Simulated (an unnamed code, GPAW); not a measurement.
# Polarisability and absorbance of two-dimensional PbI2 (model structure), part 2 of 2

Aim: how much light one layer of PbI2 (model structure) absorbs, and at which energies. The structure is a model built here, which may or may not match a known phase. The cell is first relaxed with the unnamed code.

GPAW 26.7.0; DFT, revPBE, plane-wave PAW (GPAW data sets), scalar-relativistic, RPA, optical limit.

So far: Set-up; Relaxation.

### 3. Ground state

The self-consistent density comes first; it also tells whether there is a gap, which decides the occupations and the need for a Drude term.

This step: DFT, revPBE, plane-wave PAW (GPAW data sets), scalar-relativistic, ground state (GPAW 26.7.0).

The cell differs from the one that the last finished run ended in (c 30.989 → 19.395 Å).

Input file gs.py:

```python
from ase import Atoms
from ase.dft.bandgap import bandgap
from gpaw import GPAW, PW, FermiDirac

atoms = Atoms(['Pb', 'I', 'I'],
              cell=[[4.764038769715, -0.000000000029, 0.000000000000],
                    [-2.382019384832, 4.125778599202, 0.000000000000],
                    [0.000000000000, 0.000000000000, 19.395000000000]],
              scaled_positions=[[0.333333333333, 0.666666666667, 0.500000000000],
                                [1.000000000000, 0.000000000000, 0.595131607500],
                                [0.666666666667, 0.333333333333, 0.404868392500]],
              pbc=[True, True, False])
atoms.calc = GPAW(mode=PW(450), xc='revPBE', kpts={'size': (6, 6, 1), 'gamma': True},
                  occupations=FermiDirac(0.05), maxiter=150, txt='gs.txt')
print('energy (eV)', atoms.get_potential_energy())
print('Fermi level (eV)', atoms.calc.get_fermi_level())
print('valence electrons', atoms.calc.get_number_of_electrons())
print('gap (eV)', bandgap(atoms.calc, output=None)[0])
print('direct gap (eV)', bandgap(atoms.calc, direct=True, output=None)[0])
atoms.calc.write('gs.gpw')
```

Run with:

```bash
$ OMP_NUM_THREADS=1 python gs.py
```

Numbers of over 12 decimals in the logs are rounded to 6 here.

The log of the run:

```text
__  _  _
 | _ |_)|_||  |
 |__||  | ||/\| - 26.7.0

Versions:
  Python: 3.12.14
  ASE:    3.29.0
  Numpy:  2.5.5
  Scipy:  1.18.1
  Libxc:  7.0.0

Input parameters:
  mode=PW(ecut=450.000000),
  kpts=MonkhorstPack(size=(6, 6, 1), gamma=True),
  maxiter=150,
  occupations=Occupations(name='fermi-dirac', width=0.05, fixmagmom=False),
  xc=XC(name='revPBE')

Diagonalizing LCAO Hamiltonian
Converting LCAO to pw mode

                   I
         Pb

              I

Atoms  # Å, Bohr magnetons
|   | symbol |        x |         y |         z |    initial magnetic moments |
| 0 |     Pb | 0.000000 |  2.750519 |  9.697500 | ( 0.0000,  0.0000,  0.0000) |
| 1 |      I | 4.764039 | -0.000000 | 11.542578 | ( 0.0000,  0.0000,  0.0000) |
| 2 |      I | 2.382019 |  1.375260 |  7.852422 | ( 0.0000,  0.0000,  0.0000) |

Unit cell  # Å
| periodic |         x |         y |         z |   lengths |     angles |
|      yes |  4.764039 | -0.000000 |  0.000000 |  4.764039 |  90.000000 |
|      yes | -2.382019 |  4.125779 |  0.000000 |  4.764039 |  90.000000 |
|       no |  0.000000 |  0.000000 | 19.395000 | 19.395000 | 120.000000 |

Number of symmetries: 6
Symmetry operations  # r_c * U_cc + t_c -> r_c
|   | kind |            matrix            |
| 0 |  σ   |  1, 1, 0,  0,-1, 0,  0, 0, 1 |
| 1 |  E   |  1, 0, 0,  0, 1, 0,  0, 0, 1 |
| 2 |  C3  |  0, 1, 0, -1,-1, 0,  0, 0, 1 |
| 3 |  σ   |  0,-1, 0, -1, 0, 0,  0, 0, 1 |
| 4 |  σ   | -1, 0, 0,  1, 1, 0,  0, 0, 1 |
| 5 |  C3  | -1,-1, 0,  1, 0, 0,  0, 0, 1 |

BZ-sampling:
  Number of BZ points: 36
  Number of IBZ points: 7

  Monkhorst-Pack size: [6, 6, 1]
  Monkhorst-Pack shift: [0.083333, 0.083333, 0.0]

K-points  # in reciprocal-cell coordinates
|   |                                coordinates |     weight |
| 0 | (  0.00000000,   0.00000000,   0.00000000) | 0.02777778 |
| 1 | (  0.16666667,   0.00000000,   0.00000000) | 0.16666667 |
| 2 | (  0.33333333,  -0.16666667,   0.00000000) | 0.16666667 |
| 3 | (  0.33333333,   0.00000000,   0.00000000) | 0.16666667 |
| 4 | (  0.33333333,   0.33333333,   0.00000000) | 0.05555556 |
| 5 | (  0.50000000,   0.33333333,   0.00000000) | 0.33333333 |
| 6 | (  0.50000000,   0.50000000,   0.00000000) | 0.08333333 |

Plane wave coefficients: 8304
Cutoff: 450.000000 eV

Spin-components: 1 (collinear spins)
Bands:           17
Projectors:      16
Spin-degeneracy: 2
Datatype:        complex128

Parallelization:
  kpt:    1
  domain: 1
  band:   1

Density:
  Valence electrons: 28.0
  Components: 1
  Grid points: [24 24 96]
  Charge: 0.0  # |e|

Potential:
  Grid points: [24 24 96]

species:
  Pb:
    name:    Lead
    id:
    Z:       82.0
    valence: 14
    core:    68
    charge:  0.0  # [|e|]
    compensation charges:
      type: gauss
      rc: 0.38  # [Å]
      lmax: 2
    cutoffs:
      filter: 2.36  # [Å]
      core: 2.43  # [Å]
    projectors
    | kind |    occ | energy [eV] | rcut [Å] |
    |   6s |  2.000 |     -11.901 |    1.259 |
    |   6p |  2.000 |      -3.435 |    1.275 |
    |   5d | 10.000 |     -21.184 |    1.217 |
    |    s |        |      15.310 |    1.259 |
    |    p |        |      23.776 |    1.275 |
    |    d |        |       6.028 |    1.217 |

    Using partial waves for Pb as LCAO basis

  I:
    name:    Iodine
    id:
    Z:       53.0
    valence: 7
    core:    46
    charge:  0.0  # [|e|]
    compensation charges:
      type: gauss
      rc: 0.37  # [Å]
      lmax: 2
    cutoffs:
      filter: 2.06  # [Å]
      core: 2.90  # [Å]
    projectors
    | kind |    occ | energy [eV] | rcut [Å] |
    |   5s |  2.000 |     -17.322 |    1.164 |
    |   5p |  5.000 |      -7.047 |    1.164 |
    |    s |        |       9.889 |    1.164 |
    |    p |        |      20.164 |    1.164 |
    |    d |        |       0.000 |    1.164 |

    Using partial waves for I as LCAO basis

Reference energy: -954380.659507  # eV

eigensolver:
  PPCG
  Converge bands: occupied
  niter=2

density mixing:
  MSR1-Mixer
  Pratt-step length: 0.05
  Maximum mixing coefficient: 0.75
  Old densities: 10
  SVD Regularization: 0.005
  Good broyden scale: 1.0
  Trust region scale: 1.0
  Backstep threshold: 4.0
  History deletion threshold: 6.0
  Fourier metric: weight=20.0, sigma=0.015

occupation numbers:
  Fermi-Dirac:
    width: 0.0500  # eV

poisson solver:
  ecut: 3600.000000  # eV

xc functional:
  name: revPBE with 2 nearest neighbor stencil

convergence criteria:
- Maximum [total energy] change in last 3 cyles: 0.0005 eV / valence electron
- Maximum integral of absolute [dens]ity change: 0.0001 electrons / valence electron
- Maximum integral of absolute [eigenst]ate change: 4e-08 eV^2 / valence electron
maximum number of iterations: 150

SCF iterations
|iter     |      energy | eigst |  dens |
|iter:   1||   -8.406988 | -0.28 |       |
|iter:   2||   -8.335799 | -2.09 | -1.29 |
|iter:   3||   -8.141266 | -1.59 | -1.34 |
|iter:   4||   -8.145199 | -2.81 | -1.84 |
|iter:   5||   -8.147765c| -4.11 | -2.27 |
|iter:   6||   -8.147765c| -4.64 | -2.96 |
|iter:   7||   -8.147783c| -5.81 | -3.47 |
|iter:   8||   -8.147784c| -6.83 | -4.12c|
|iter:   9||   -8.147784c| -7.76c| -4.62c|

Converged in 9 steps
Energy contributions relative to reference atoms: (reference = -954380.659507)

Energy contributions:
  Kinetic:          18.737803
  Coulomb:         -20.182741
  Zero:             -0.049061
  External:          0.000000
  Xc:               -6.653785
  Entropy:          -0.000000
  Spinorbit:         0.000000
  ----------------------------
  Free energy:      -8.147784
  Extrapolated:     -8.147784

dipole moment: (-12.346776, -19.780404, 0.000183)  # |e|*Ang

Fermi level: -2.046
Eigenvalues  # (at kpt = [0.000, 0.000, 0.000])
| band index |      eig [eV] | occ [0-2] |
|          0 |       -19.506 |     2.000 |
|        ... |               |           |
|          6 |       -14.486 |     2.000 |
|          7 |        -9.922 |     2.000 |
|          8 |        -4.266 |     2.000 |
|          9 |        -4.266 |     2.000 |
|         10 |        -4.261 |     2.000 |
|         11 |        -4.050 |     2.000 |
|         12 |        -4.050 |     2.000 |
|         13 |        -3.906 |     2.000 |
|         14 |        -1.008 |     0.000 |
|         15 |        -0.126 |     0.000 |
|         16 |        -0.126 |     0.000 |

Gap: 2.569 eV
Transition (v -> c):
  (s=0, k=2, n=13, [0.33, -0.17, 0.00]) -> (s=0, k=0, n=14, [0.00, 0.00, 0.00])
Direct/indirect transitions are different
Direct gap: 2.898 eV
Transition at: (s=0, k=0, n=13, [0.00, 0.00, 0.00])
vacuum-level: 2.923  # V

--- standard output ---
energy (eV) -8.147784
Fermi level (eV) -2.045798
valence electrons 28.0
gap (eV) 2.569207
direct gap (eV) 2.898073
```

Read-outs, printed or worked out from the files:

* energy: -8.148 eV
* Fermi energy: -2.046 eV
* gap on the k-mesh: 2.569 eV
* direct gap on the mesh: 2.898 eV
* electrons: 28

There is a gap, 2.57 eV on this mesh (points off the mesh can give less), so no carriers' term is needed.

### 4. Bands for the response

At the fixed density, many empty bands are solved on the mesh of the response, since the spectrum sums over them.

This step: DFT, revPBE, plane-wave PAW (GPAW data sets), scalar-relativistic, bands at fixed density (GPAW 26.7.0).

Input file nscf.py:

```python
from ase.dft.bandgap import bandgap
from gpaw import GPAW, FermiDirac

calc = GPAW('gs.gpw').fixed_density(kpts={'size': (16, 16, 1), 'gamma': True}, nbands=72, convergence={'bands': 66},
                                    occupations=FermiDirac(0.001), txt='nscf.txt')
print('gap (eV)', bandgap(calc, output=None)[0])
print('direct gap (eV)', bandgap(calc, direct=True, output=None)[0])
print('top band over the Fermi level (eV)', min(calc.get_eigenvalues(kpt=k)[65] for k in range(len(calc.get_ibz_k_points()))) - calc.get_fermi_level())
calc.write('full.gpw', mode='all')
```

Run with:

```bash
$ OMP_NUM_THREADS=1 python nscf.py
```

The log of the run:

```text
Diagonalizing LCAO Hamiltonian
Converting LCAO to pw mode
convergence criteria:
- Maximum integral of absolute [eigenst]ate change: 4e-08 eV^2 / valence electron
maximum number of iterations: 150

SCF iterations
|iter     |      energy | eigst |  dens |
|iter:   1||             | +3.66 |       |
|iter:   2||             | +2.27 |       |
|iter:   3||             | +1.43 |       |
|iter:   4||             | +0.51 |       |
|iter:   5||             | -0.12 |       |
|iter:   6||             | -0.58 |       |
|iter:   7||             | -0.96 |       |
|iter:   8||             | -1.27 |       |
|iter:   9||             | -1.56 |       |
|iter:  10||             | -1.82 |       |
|iter:  11||             | -2.12 |       |
|iter:  12||             | -2.34 |       |
|iter:  13||             | -2.70 |       |
|iter:  14||             | -2.98 |       |
|iter:  15||             | -3.30 |       |
|iter:  16||             | -3.61 |       |
[...]
|iter:  20||             | -4.93 |       |
|iter:  21||             | -5.31 |       |
|iter:  22||             | -5.61 |       |
|iter:  23||             | -5.94 |       |
|iter:  24||             | -6.25 |       |
|iter:  25||             | -6.62 |       |
|iter:  26||             | -6.95 |       |
|iter:  27||             | -7.18 |       |
|iter:  28||             | -7.44c|       |
SCF steps: 28
  __  _  _
 | _ |_)|_||  |
 |__||  | ||/\| - 26.7.0

Versions:
  Python: 3.12.14
  ASE:    3.29.0
  Numpy:  2.5.5
  Scipy:  1.18.1
  Libxc:  7.0.0

Input parameters:
  mode=PW(ecut=450.000000),
  convergence={'bands': 66},
  gpts=array([24, 24, 96]),
  kpts=MonkhorstPack(size=(16, 16, 1), gamma=True),
  maxiter=150,
  nbands=72,
  occupations=Occupations(name='fermi-dirac', width=0.001, fixmagmom=False),
  parallel={},
  xc=XC(name='revPBE')

--- standard output ---
gap (eV) 2.560069
direct gap (eV) 2.882343
top band over the Fermi level (eV) 16.354642
```

Numbers from this step:

```
gap on the k-mesh      : 2.560 eV
direct gap on the mesh : 2.882 eV
```

### 5. Dielectric function, RPA

Local fields let the induced charge screen the field inside the cell, which as a rule lowers ε, most along directions where the density is uneven.

This step: DFT, revPBE, plane-wave PAW (GPAW data sets), scalar-relativistic, RPA, optical limit (GPAW 26.7.0).

Input file df.py:

```python
from gpaw.response.df import DielectricFunction

df = DielectricFunction('full.gpw', frequencies={'type': 'nonlinear', 'domega0': 0.03, 'omega2': 8},
                        ecut=50,
                        eta=0.15,
                        nbands=66,
                        truncation='2D',
                        txt='df.txt')
for direction in ['x', 'z']:
    df.get_polarizability(xc='RPA', direction=direction, filename=f'df_{direction}.csv')
```

Run with:

```bash
$ OMP_NUM_THREADS=1 python df.py
```

The log of the run:

```text
Using integrator: PointIntegrator
NonLinearFrequencyDescriptor(from 0.000 to 35.271 eV, 417 points)
Nonperiodic BCs:  [False False  True]
Using integrator: PointIntegrator
NonLinearFrequencyDescriptor(from 0.000 to 35.271 eV, 417 points)
Nonperiodic BCs:  [False False  True]

Calculating chi0 body with:
    Ground state adapter containing:
    Number of spins: 1
    Number of kpoints: 256
    Number of irreducible kpoints: 30
    Number of completely occupied states: 14
    Number of partially occupied states: 14

    Linear response parametrization:
    q_c: [0.0, 0.0, 0.0]
    Number of frequency points: 417
    Planewave cutoff: 50.0
    Number of bands: 66
    Number of planewaves: 317
    Broadening (eta): 0.15

Integrating chi0 body.

Symmetries of q_c:
    Direct symmetries (Uq -> q): 6
    Indirect symmetries (TUq -> q): 6
In total 12 allowed symmetries.

30 groups of equivalent kpoints. 88.28125% reduction.

Integral kind: spectral function

Calculating chi0 optical extensions with:
    Ground state adapter containing:
    Number of spins: 1
    Number of kpoints: 256
    Number of irreducible kpoints: 30
    Number of completely occupied states: 14
    Number of partially occupied states: 14

    Linear response parametrization:
    Number of frequency points: 417
    Planewave cutoff: 50.0
    Number of bands: 66
    Number of planewaves: 317
    Broadening (eta): 0.15
Integrating chi0 head and wings.

Symmetries of q_c:
    Direct symmetries (Uq -> q): 6
    Indirect symmetries (TUq -> q): 6
In total 12 allowed symmetries.

30 groups of equivalent kpoints. 88.28125% reduction.

Integral kind: spectral function wings
```

Numbers from this step:

| Property | Result |
| --- | --- |
| static polarisability along x | 2.475 Å |
| strongest absorbance peak | 4.192 eV |
| peak absorbance | 15.59 % |

The absorbance of the free sheet, E ∥ x has structure finer than the step of the table below, so its rows give means over 0.5 eV, whole bins alone (the curve runs from 0 to 15.0 eV). Peaks (eV: height): 4.20: 15.6, 8.21: 6.63, 11.87: 8.47.

Values under the direct gap are tails of Lorentzian lines. Table of absorbance of the free sheet, E ∥ x by photon energy; means over each step:

```csv
photon energy (eV),"absorbance of the free sheet, E ∥ x (%)"
0.5,0.00676
1.0,0.0282
1.5,0.0756
2.0,0.182
2.5,0.496
3.0,2.47
3.5,8.72
4.0,14.8
4.5,14.1
5.0,11.4
5.5,3.65
6.0,1.68
6.5,2.02
7.0,2.63
7.5,4.03
8.0,6.44
8.5,6.05
9.0,5.05
9.5,5.02
10.0,5.14
10.5,5.35
11.0,4.73
11.5,5.74
12.0,6.95
12.5,4.12
13.0,3.42
13.5,2.90
14.0,2.95
14.5,3.15
```

The Im polarisability per area has structure finer than the step of the table below, so its rows give means over 0.5 eV, whole bins alone (the curve runs from 0 to 15.0 eV). Peaks (eV: height): E ∥ x 3.98: 7.12, 7.91: 1.38; E ∥ z 7.10: 0.473, 11.25: 0.405, 13.86: 0.817.

Values under the direct gap are tails of Lorentzian lines. The Im polarisability per area by photon energy; means over each step:

```csv
photon energy (eV),E ∥ x (Å),E ∥ z (Å)
0.5,0.0195,4.3e-4
1.0,0.0431,8.8e-4
1.5,0.0779,0.00137
2.0,0.142,0.00198
2.5,0.309,0.00299
3.0,1.31,0.00585
3.5,4.30,0.00848
4.0,6.91,0.0195
4.5,5.80,0.0219
5.0,4.12,0.0181
5.5,1.10,0.0217
6.0,0.450,0.0383
6.5,0.495,0.110
7.0,0.606,0.393
7.5,0.877,0.235
8.0,1.35,0.237
8.5,1.19,0.181
9.0,0.929,0.201
9.5,0.875,0.235
10.0,0.852,0.336
10.5,0.845,0.355
11.0,0.709,0.399
11.5,0.833,0.379
12.0,0.984,0.287
12.5,0.542,0.373
13.0,0.428,0.504
13.5,0.348,0.737
14.0,0.341,0.804
14.5,0.353,0.765
```

Table of Re polarisability per area by photon energy:

```csv
photon energy (eV),E ∥ x (Å),E ∥ z (Å)
0.0,2.48,0.414
0.5,2.51,0.415
1.0,2.61,0.417
1.5,2.80,0.421
2.0,3.14,0.426
2.5,3.79,0.434
3.0,5.24,0.444
3.5,5.80,0.457
4.0,2.24,0.471
4.5,-0.935,0.477
5.0,-2.54,0.497
5.5,-2.47,0.535
6.0,-1.17,0.593
6.5,-0.343,0.695
7.0,-0.120,0.644
7.5,0.384,0.425
8.0,-0.0243,0.458
8.5,-0.358,0.468
9.0,-0.364,0.505
9.5,-0.281,0.585
10.0,-0.288,0.561
10.5,-0.288,0.514
11.0,-0.326,0.484
11.5,-0.0981,0.419
12.0,-0.715,0.502
12.5,-0.645,0.596
13.0,-0.501,0.669
13.5,-0.409,0.574
14.0,-0.309,0.371
14.5,-0.279,0.222
```

### 6. Summary of results

```
static polarisability along x : 2.48 Å
strongest absorbance peak     : 4.19 eV
peak absorbance               : 15.6 %
```

**Reading.** At this level (revPBE, RPA) the PbI2 sheet has a static in-plane polarisability of 2.48 Å and absorbs 0.3 % of green light at normal incidence. In the base run the highest peak of the absorbance is 15.6 % of normally incident light, at 4.19 eV (E ∥ x, up to 15 eV). On the mesh the gap is 2.56 eV and the least direct gap 2.88 eV, so on this mesh the band edges lie at different points. Excitons and phonon-assisted transitions are missing; revPBE gaps are as a rule too small, which pulls the onset down and the polarisability up, while the missing spin-orbit coupling works the other way with such heavy atoms. Spin-orbit coupling is left out although heavy atoms are present. The sum runs over mesh points, so small or evenly spaced maxima can still be ripples of the mesh. GPAW gives the polarisability directly, with the Coulomb interaction cut off across the sheet. The mesh misses the corner K of the hexagonal zone, so gaps read from it can be too wide where band edges lie there.

[Machine, clock and banner lines and Python warnings are left out of the logs.]

[Logs are printed without paths, hosts, clocks, repeated set-up lines and the standing remarks that a program may print on its own settings, such as how far it seeks lower states.]

[Hosts, paths, dates, database ids (printed as entryN), source tags and the programs' standing remarks are cut or masked in the printed files.]
